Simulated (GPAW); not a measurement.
# MgCdTe2 (P-4m2): G0W0 with GPAW, start to end

Aim: the G0W0 gap of MgCdTe2 (P-4m2) on LDA, step by step.

Method: LDA and many-body steps on it, plane waves, in GPAW 26.7.0.

### 1. Starting point

It takes space group P-4m2 (No. 115, tetragonal). Conventional cell: a = 4.614 Å, b = 4.614 Å, c = 6.490 Å, α = 90.00°, β = 90.00°, γ = 90.00°. Mg has 4 Te at 2.80 Å nearest. Cd has 4 Te at 2.84 Å nearest. Te has 2 Mg at 2.80 Å and 2 Cd at 2.84 Å nearest. Farther neighbours and most contacts between anions are not listed.

The cell and positions are those that the Materials Project relaxed with its own functionals (PBE, PBE+U or r2SCAN), kept fixed. Spin-orbit coupling is left out unless a step names it.

### 2. Ground state

This step: GPAW 26.7.0; DFT, LDA, plane waves, PAW.

The ground-state density comes first.

The input, run.py:

```python
import json
import numpy as np
from gpaw.mpi import world
from ase import Atoms
from gpaw import GPAW, PW, FermiDirac

atoms = Atoms(['Mg', 'Cd', 'Te', 'Te'],
    cell=[[4.6136162000, 0.0000000000, 0.0000000000],
      [0.0000000000, 4.6136162000, 0.0000000000],
      [0.0000000000, 0.0000000000, 6.4904664300]],
    scaled_positions=[[0.5000000000, 0.5000000000, 0.5000000000],
      [0.0000000000, 0.0000000000, 0.0000000000],
      [0.0000000000, 0.5000000000, 0.2554496500],
      [0.5000000000, 0.0000000000, 0.7445503500]],
    pbc=(True, True, True))
calc = GPAW(mode=PW(450),
    xc='LDA',
    kpts={'size': (6, 6, 4), 'gamma': True},
    occupations=FermiDirac(0.001),
    nbands=-8,
    convergence={'density': 1e-6, 'bands': -3},
    maxiter=100,
    txt='gs.txt')
atoms.calc = calc
res = {'energy': atoms.get_potential_energy()}
kpts = calc.get_ibz_k_points()
res['kpts'] = kpts
res['eigenvalues'] = [calc.get_eigenvalues(kpt=k) for k in range(len(kpts))]
res['n_electrons'] = calc.get_number_of_electrons()
calc.write('gs.gpw')

if world.rank == 0:
    with open('result.json', 'w') as f:
        json.dump(res, f, default=lambda x: x.tolist())
```

On the command line:

```bash
> mpirun -n 4 gpaw python run.py
```

Numbers of over 12 decimals in the logs are rounded to 6 here.

The program printed:

```text
__  _  _
 | _ |_)|_||  |
 |__||  | ||/\| - 26.7.0

Input parameters:
  mode=PW(ecut=450.000000),
  convergence={'density': 1e-06, 'bands': -3},
  kpts=MonkhorstPack(size=(6, 6, 4), gamma=True),
  maxiter=100,
  nbands=-8,
  occupations=Occupations(name='fermi-dirac', width=0.001, fixmagmom=False),
  xc=XC(name='LDA')
  [... matrices ...]
Diagonalizing LCAO Hamiltonian
Converting LCAO to pw mode
    .----------.
   /|          |
  / |          |
 *  |          |
 |  |          |
 |  | TeMg     |
 |  |          |
 |Te|          |
 |  .----------.
 | /          /
 |/          /
 Cd---------*

Atoms  # Å, Bohr magnetons
|   | symbol |        x |        y |        z |    initial magnetic moments |
| 0 |     Mg | 2.306808 | 2.306808 | 3.245233 | ( 0.0000,  0.0000,  0.0000) |
| 1 |     Cd | 0.000000 | 0.000000 | 0.000000 | ( 0.0000,  0.0000,  0.0000) |
| 2 |     Te | 0.000000 | 2.306808 | 1.657987 | ( 0.0000,  0.0000,  0.0000) |
| 3 |     Te | 2.306808 | 0.000000 | 4.832479 | ( 0.0000,  0.0000,  0.0000) |

Unit cell  # Å
| periodic |        x |        y |        z |  lengths |    angles |
|      yes | 4.613616 | 0.000000 | 0.000000 | 4.613616 | 90.000000 |
|      yes | 0.000000 | 4.613616 | 0.000000 | 4.613616 | 90.000000 |
|      yes | 0.000000 | 0.000000 | 6.490466 | 6.490466 | 90.000000 |

Number of symmetries: 8
Symmetry operations  # r_c * U_cc + t_c -> r_c
|   | kind |            matrix            |
| 0 |  E   |  1, 0, 0,  0, 1, 0,  0, 0, 1 |
| 1 |  σ   |  1, 0, 0,  0,-1, 0,  0, 0, 1 |
| 2 |  C2  |  0, 1, 0,  1, 0, 0,  0, 0,-1 |
| 3 |  S4  |  0, 1, 0, -1, 0, 0,  0, 0,-1 |
| 4 |  S4  |  0,-1, 0,  1, 0, 0,  0, 0,-1 |
| 5 |  C2  |  0,-1, 0, -1, 0, 0,  0, 0,-1 |
| 6 |  σ   | -1, 0, 0,  0, 1, 0,  0, 0, 1 |
| 7 |  C2  | -1, 0, 0,  0,-1, 0,  0, 0, 1 |

BZ-sampling:
  Number of BZ points: 144
  Number of IBZ points: 30

  Monkhorst-Pack size: [6, 6, 4]
  Monkhorst-Pack shift: [0.083333, 0.083333, 0.125]

K-points  # in reciprocal-cell coordinates
|     |                                coordinates |     weight |
|   0 | (  0.00000000,   0.00000000,   0.00000000) | 0.00694444 |
|   1 | (  0.00000000,   0.00000000,   0.25000000) | 0.01388889 |
|   2 | (  0.00000000,   0.00000000,   0.50000000) | 0.00694444 |
|   3 | (  0.16666667,   0.00000000,   0.00000000) | 0.02777778 |
|   4 | (  0.16666667,   0.00000000,   0.25000000) | 0.05555556 |
|   5 | (  0.16666667,   0.00000000,   0.50000000) | 0.02777778 |
|   6 | (  0.16666667,   0.16666667,   0.00000000) | 0.02777778 |
|   7 | (  0.16666667,   0.16666667,   0.25000000) | 0.05555556 |
|   8 | (  0.16666667,   0.16666667,   0.50000000) | 0.02777778 |
|   9 | (  0.33333333,   0.00000000,   0.00000000) | 0.02777778 |
| ... |                                            |            |
|  29 | (  0.50000000,   0.50000000,   0.50000000) | 0.00694444 |

Plane wave coefficients: 3048
Cutoff: 450.000000 eV

Spin-components: 1 (collinear spins)
Bands:           25
Projectors:      21
Spin-degeneracy: 2
Datatype:        complex128

  Storage: CPU
  Wave functions: 35_796_000 bytes (8_949_000 per core)
  Projectors: 41_523_360 bytes (10_380_840 per core)
  [... matrices ...]
Parallelization:
  kpt:    4
  domain: 1
  band:   1

Density:
  Valence electrons: 34.0
  Components: 1
  Grid points: [24 24 32]
  Charge: 0.0  # |e|

Potential:
  Grid points: [24 24 32]

species:
  Mg:
    name:    Magnesium
    Z:       12.0
    valence: 10
    core:    2
    charge:  0.0  # [|e|]
    compensation charges:
      type: gauss
      rc: 0.33  # [Å]
      lmax: 2
    cutoffs:
      filter: 1.86  # [Å]
      core: 0.54  # [Å]
    projectors
    | kind |    occ | energy [eV] | rcut [Å] |
    |   2s |  2.000 |     -79.291 |    1.090 |
    |   3s |  2.000 |      -4.782 |    1.090 |
    |   2p |  6.000 |     -46.725 |    1.085 |
    |   3p |  0.000 |      -1.374 |    1.085 |
    |    d |        |       0.000 |    1.037 |

    Using partial waves for Mg as LCAO basis

  Cd:
    name:    Cadmium
    Z:       48.0
    valence: 12
    core:    36
    charge:  0.0  # [|e|]
    compensation charges:
      type: gauss
      rc: 0.38  # [Å]
      lmax: 2
    cutoffs:
      filter: 2.12  # [Å]
      core: 2.62  # [Å]
    projectors
    | kind |    occ | energy [eV] | rcut [Å] |
    |   5s |  2.000 |      -5.950 |    1.191 |
    |   5p |  0.000 |      -1.328 |    1.228 |
    |   4d | 10.000 |     -11.904 |    1.164 |
    |    s |        |      21.261 |    1.191 |
    |    p |        |      25.883 |    1.228 |
    |    d |        |      15.307 |    1.164 |

    Using partial waves for Cd as LCAO basis

  Te:
    name:    Tellurium
    Z:       52.0
    valence: 6
    core:    46
    charge:  0.0  # [|e|]
    compensation charges:
      type: gauss
      rc: 0.36  # [Å]
      lmax: 2
    cutoffs:
      filter: 2.09  # [Å]
      core: 3.17  # [Å]
    projectors
    | kind |    occ | energy [eV] | rcut [Å] |
    |   5s |  2.000 |     -15.337 |    1.180 |
    |   5p |  4.000 |      -6.113 |    1.196 |
    |    s |        |      11.875 |    1.180 |
    |    p |        |      21.098 |    1.196 |
    |    d |        |       0.000 |    1.238 |

    Using partial waves for Te as LCAO basis

Reference energy: -526738.188955  # eV

eigensolver:
  PPCG
  Converge bands: -3
  niter=2

density mixing:
  MSR1-Mixer
  Pratt-step length: 0.05
  Maximum mixing coefficient: 0.75
  Old densities: 10
  SVD Regularization: 0.005
  Good broyden scale: 1.0
  Trust region scale: 1.0
  Backstep threshold: 4.0
  History deletion threshold: 6.0
  Fourier metric: weight=20.0, sigma=0.015

occupation numbers:
  Fermi-Dirac:
    width: 0.0010  # eV

poisson solver:
  ecut: 3600.000000  # eV

xc functional:
  name: None

Initialization done in: 0.866 s

convergence criteria:
- Maximum integral of absolute [dens]ity change: 1e-06 electrons / valence electron
- Maximum [total energy] change in last 3 cyles: 0.0005 eV / valence electron
- Maximum integral of absolute [eigenst]ate change: 4e-08 eV^2 / valence electron
maximum number of iterations: 100

SCF iterations
|iter     |     time |      energy | eigst |  dens |
|iter:   1|  |  -14.113564 | +0.41 |       |
|iter:   2|  |  -14.023608 | -0.98 | -1.22 |
|iter:   3|  |  -13.665072 | -1.39 | -1.26 |
|iter:   4|  |  -13.656668 | -2.86 | -1.78 |
|iter:   5|  |  -13.655456c| -3.60 | -2.26 |
|iter:   6|  |  -13.655417c| -4.41 | -2.81 |
|iter:   7|  |  -13.655406c| -5.42 | -3.33 |
|iter:   8|  |  -13.655407c| -6.89 | -3.69 |
|iter:   9|  |  -13.655407c| -7.46c| -4.59 |
|iter:  10|  |  -13.655407c| -8.09c| -5.25 |
|iter:  11|  |  -13.655407c| -8.38c| -5.92 |
|iter:  12|  |  -13.655407c| -8.75c| -6.37c|

Converged in 12 steps
SCF loop duration: 7.377 s (0.615 s/step)
Energy contributions relative to reference atoms: (reference = -526738.188955)
  [... matrices ...]
Energy contributions:
  Kinetic:          22.055816
  Coulomb:         -20.876662
  Zero:              0.352357
  External:          0.000000
  Xc:              -15.186919
  Entropy:          -0.000000
  Spinorbit:         0.000000
  ----------------------------
  Free energy:     -13.655407
  Extrapolated:    -13.655407

dipole moment: (-35.070334, -35.070334, -21.535290)  # |e|*Ang

Fermi level: 2.971
Eigenvalues  # (at kpt = [0.000, 0.000, 0.000])
| band index |      eig [eV] | occ [0-2] |
|          0 |       -72.314 |     2.000 |
|        ... |               |           |
|          9 |        -5.142 |     2.000 |
|         10 |        -5.043 |     2.000 |
|         11 |        -1.212 |     2.000 |
|         12 |         0.928 |     2.000 |
|         13 |         0.928 |     2.000 |
|         14 |         2.395 |     2.000 |
|         15 |         2.443 |     2.000 |
|         16 |         2.443 |     2.000 |
|         17 |         3.667 |     0.000 |
|         18 |         5.133 |     0.000 |
|         19 |         5.495 |     0.000 |
|         20 |         7.402 |     0.000 |
|         21 |         7.402 |     0.000 |
|         22 |         7.411 |     0.000 |
|         23 |        10.215 |     0.000 |
|         24 |        11.576 |     0.000 |

Gap: 1.224 eV
Transition (v -> c):
  (s=0, k=0, n=16, [0.00, 0.00, 0.00]) -> (s=0, k=0, n=17, [0.00, 0.00, 0.00])
No difference between direct/indirect transitions
# Writing to gs.gpw (mode='')
  [... matrices ...]
```

The job ended after 9.7 s (4 MPI ranks of Arm Neoverse V2, shared host; peak memory 0.75 GiB).

This step gave:

| Property | Result |
| --- | --- |
| total energy | -13.66 eV |
| gap | 1.224 eV |
| k of the valence top | 0, 0, 0 |
| k of the conduction bottom | 0, 0, 0 |
| least direct gap | 1.224 eV |

The gap is direct, at Γ.

### 3. Empty states on the mesh, 2×2×2 mesh, 474 bands

The sums over transitions need many empty states on a uniform mesh; this step solves for them.

The input, run.py:

```python
import json
import numpy as np
from gpaw.mpi import world
from gpaw import GPAW

calc = GPAW('gs.gpw').fixed_density(kpts={'size': (2, 2, 2), 'gamma': True},
    parallel={'domain': 1, 'band': 1},
    txt='nscf.txt')
calc.diagonalize_full_hamiltonian(nbands=474)
calc.write('full.gpw', mode='all')
res = {}
kpts = calc.get_ibz_k_points()
res['kpts'] = kpts
res['eigenvalues'] = [calc.get_eigenvalues(kpt=k) for k in range(len(kpts))]
res['n_electrons'] = calc.get_number_of_electrons()

if world.rank == 0:
    with open('result.json', 'w') as f:
        json.dump(res, f, default=lambda x: x.tolist())
```

On the command line:

```bash
> mpirun -n 4 gpaw python run.py
```

The program printed:

```text
Diagonalizing LCAO Hamiltonian
Converting LCAO to pw mode
convergence criteria:
- Maximum integral of absolute [eigenst]ate change: 4e-08 eV^2 / valence electron
maximum number of iterations: 100

SCF iterations
|iter     |     time |      energy | eigst |  dens |
|iter:   1|  |             | +0.41 |       |
|iter:   2|  |             | -1.16 |       |
|iter:   3|  |             | -2.51 |       |
|iter:   4|  |             | -3.87 |       |
|iter:   5|  |             | -4.98 |       |
|iter:   6|  |             | -6.17 |       |
|iter:   7|  |             | -7.15 |       |
|iter:   8|  |             | -7.82c|       |
SCF steps: 8
  __  _  _
 | _ |_)|_||  |
 |__||  | ||/\| - 26.7.0

Input parameters:
  mode=PW(ecut=450.000000),
  convergence={'density': 1e-06, 'bands': -3},
  gpts=array([24, 24, 32]),
  kpts=MonkhorstPack(size=(2, 2, 2), gamma=True),
  maxiter=100,
  nbands=25,
  occupations=Occupations(name='fermi-dirac', width=0.001, fixmagmom=False),
  parallel={'domain': 1, 'band': 1},
  xc=XC(name='LDA')
Matrix size: 2983x2983
# Writing to full.gpw (mode='all')
  [... matrices ...]

timing:  # [seconds]
  Total: 43.697  # ━━━━━━━━━━━━━━━━━━━━━━━━━━━━━━━━━━━━━━━━━━━━━━━━━━━━━━━━━━
```

Run time: 47 s. Hardware: 4 MPI ranks; peak memory 3 GiB.

Numbers from this step:

```
gap                                                           : 1.224 eV
k of the valence top                                          : 0, 0, 0
k of the conduction bottom                                    : 0, 0, 0
least direct gap                                              : 1.224 eV
k points computed                                             : 6
lowest point of the top converged band, above the valence top : 120.5573 eV
```

On this mesh the gap is 1.224 eV.

### 4. Screening and self-energy, 2×2×2 mesh, 216 bands, screening to 78 eV

Now the one-shot GW correction: screening in the RPA, then the self-energy of the levels asked for.

This step: G0W0 on LDA, plane waves, PAW.

The input, run.py:

```python
import json
import numpy as np
from gpaw.mpi import world
from gpaw.response.g0w0 import G0W0

gw = G0W0('full.gpw',
    filename='gw',
    kpts=[0],
    bands=(15, 19),
    ecut=78,
    nbands=216,
    integrate_gamma='WS',
    ppa=True)
gw.calculate()
res = {mode: {k: v for k, v in r.items() if k != 'sigma_eskwn'}
       for mode, r in gw.all_results.items()}

if world.rank == 0:
    with open('result.json', 'w') as f:
        json.dump(res, f, default=lambda x: x.tolist())
```

On the command line:

```bash
> mpirun -n 4 gpaw python run.py
```

The program printed:

```text
Using integrator: PointIntegrator
FrequencyGridDescriptor(from 0.000+0.000j to 0.000+27.211j eV, 2 points)
Nonperiodic BCs:  [False False False]
Using integrator: PointIntegrator
FrequencyGridDescriptor(from 0.000+0.000j to 0.000+27.211j eV, 2 points)
Nonperiodic BCs:  [False False False]
  ___  _ _ _
 |   || | | |
 | | || | | |
 |__ ||_____|
 |___|

BZ k-points: Symmetries present (total): 8

  [... matrices ...]
8 k-points: 2 x 2 x 2 Monkhorst-Pack grid + [1/4,1/4,1/4]
6 k-points in the irreducible part of the Brillouin zone
       k-points in crystal coordinates                weights
   0:     0.00000000    0.00000000    0.00000000          1/8
   1:     0.00000000    0.00000000    0.50000000          1/8
   2:     0.50000000    0.00000000    0.00000000          2/8
   3:     0.50000000    0.00000000    0.50000000          2/8
   4:     0.50000000    0.50000000    0.00000000          1/8
   5:     0.50000000    0.50000000    0.50000000          1/8

Distributing spins, k-points and bands (1 x 1 x 4) over 4 processes
Number of blocks: 1

Quasi particle states:
k-points (IBZ indices): [0]
Band range: (15, 19)
  [... matrices ...]
Computational parameters:
Plane wave cut-off: 78 eV
Number of bands: 216
Coulomb cutoff: None
Broadening: 0.1 eV

fxc modes: GW
Kernel: RPA
Using Godby-Needs plasmon-pole approximation:
  Fitting energy: i*E0, E0 = 1.000 Hartree
Summing all q:

Calculating screened Coulomb potential
No Coulomb truncation
FrequencyGridDescriptor(from 0.000+0.000j to 0.000+27.211j eV, 2 points)
Removing empty qpoint cache files...

Calculating chi0 body with:
    Ground state adapter containing:
    Number of spins: 1
    Number of kpoints: 8
    Number of irreducible kpoints: 6
    Number of completely occupied states: 17
    Number of partially occupied states: 17
    Occupied states memory: 4.78125 M / cpu

    Linear response parametrization:
    q_c: [0.0, 0.0, 0.0]
    Number of frequency points: 2
    Planewave cutoff: 78.0
    Number of bands: 216
    Number of planewaves: 229
    Broadening (eta): 1e-06
    comm.size: 4
    kncomm.size: 4
    blockcomm.size: 1

    Memory estimate of potentially large arrays:
        chi0_wGG: 1.600372 M / cpu
Integrating chi0 body.

Symmetries of q_c:
    Direct symmetries (Uq -> q): 8
    Indirect symmetries (TUq -> q): 8
In total 16 allowed symmetries.

  [... matrices ...]
6 groups of equivalent kpoints. 25.0% reduction.

Integral kind: response function
Integrating chi0 head and wings.

Symmetries of q_c:
    Direct symmetries (Uq -> q): 8
    Indirect symmetries (TUq -> q): 8
In total 16 allowed symmetries.

  [... matrices ...]
6 groups of equivalent kpoints. 25.0% reduction.

Integral kind: response function wings

Calculating chi0 body with:
    Ground state adapter containing:
    Number of spins: 1
    Number of kpoints: 8
    Number of irreducible kpoints: 6
    Number of completely occupied states: 17
    Number of partially occupied states: 17
    Occupied states memory: 4.78125 M / cpu

    Linear response parametrization:
[... the further q-points ...]

Results:
f:      Occupation numbers
eps:     KS-eigenvalues [eV]
vxc:     KS vxc [eV]
exx:     Exact exchange [eV]
sigma:   Self-energies [eV]
dsigma:  Self-energy derivatives
Z:       Renormalization factors
qp:      QP-energies [eV]

k-point 0 (0): (0.000, 0.000, 0.000)                GW
band       f     eps     vxc     exx   sigma  dsigma       Z      qp
                                                                   GW
  15   1.000   2.443 -14.979 -17.143   1.799  -0.279   0.782   2.157
  16   1.000   2.443 -14.979 -17.143   1.799  -0.279   0.782   2.157
  17   0.000   3.667 -12.695  -8.194  -3.540  -0.254   0.798   4.433
  18   0.000   5.133  -9.025  -4.950  -3.688  -0.247   0.802   5.444
```

It took 20 s on 4 MPI ranks; peak memory 1.6 GiB; 79 s of CPU time.

This step gave:

* G0W0 gap on the points computed: 2.276 eV
* least direct G0W0 gap on the computed points: 2.276 eV
* Z at the valence top: 0.7817
* Z at the conduction bottom: 0.7977
* starting gap on the mesh: 1.224 eV
* k of the valence top: 0, 0, 0
* k of the conduction bottom: 0, 0, 0

The gap on the mesh goes from 1.22 eV to 2.28 eV, a correction of +1.05 eV.

Limits: finite bands, cutoff and mesh; no spin-orbit coupling; coarse k mesh. v1 is the top filled band, c1 the lowest empty one. Levels before and after the correction, in eV, zero at the valence-band top of each column:

|  | conduction bottom | valence top |
| --- | --- | --- |
| Kohn-Sham | 1.22 | 0.00 |
| G0W0 | 2.28 | 0.00 |

|  | level | energy (eV) |
| --- | --- | --- |
| Kohn-Sham | Γ v2-v1 | 0.000 |
| Kohn-Sham | Γ c1 | 1.224 |
| Kohn-Sham | Γ c2 | 2.690 |
| G0W0 | Γ v2-v1 | 0.000 |
| G0W0 | Γ c1 | 2.276 |
| G0W0 | Γ c2 | 3.286 |

### 5. Where the time went

Times are wall times on 4 MPI ranks of Arm Neoverse V2, shared host, good to a factor of about two.

| step | time | share | memory (GiB) |
| --- | --- | --- | --- |
| ground state | 9.7 s | 13 % | 0.75 |
| empty states on the mesh | 47 s | 62 % | 3.0 |
| screening and self-energy | 20 s | 26 % | 1.6 |

### 6. Outcome

* LDA gap: 1.22 eV, direct
* G0W0 gap on the mesh: 2.28 eV
* GW settings: 2×2×2 mesh, 216 bands, screening to 78 eV, Godby-Needs plasmon pole
* known limits: not at the basis limit; no spin-orbit coupling; coarse k mesh

In words: G0W0 moves the gap on the mesh from 1.22 eV to 2.28 eV (+1.05 eV), with Z of 0.78 and 0.80 at the edges. Only 1 of the mesh's irreducible points was corrected, so a valley elsewhere could overtake. The dearest step here is «empty states on the mesh». Bands and cutoff are finite, so the gap is not at the basis limit. The miss can reach some tenths of an eV and take either sign; the mesh is an error of its own. These stock PAW sets were not made for GW; the filled d or f shell of Te lies in the frozen core, which bears on start and correction. In the G0W0 run levels were corrected at 1 k point alone, so a gap called «on the mesh» is the least over those, and an edge elsewhere would be missed. The 2×2×2 mesh is coarse for this cell, which bears on the long-range parts of exchange and screening. The many-body steps are scalar-relativistic: spin-orbit coupling is not in them.

[Paths, hosts, dates, memory and timing lines, banners, echoed tables and standing remarks are left out of the program output.]

[Logs are printed without paths, hosts, clocks, repeated set-up lines and the standing remarks that a program may print on its own settings, such as how far it seeks lower states.]

[Runs of the session that timed out or met a known fault of the program may be left out.]

[Hosts, paths, dates, database ids (printed as entryN), source tags and the programs' standing remarks are cut or masked in the printed files.]
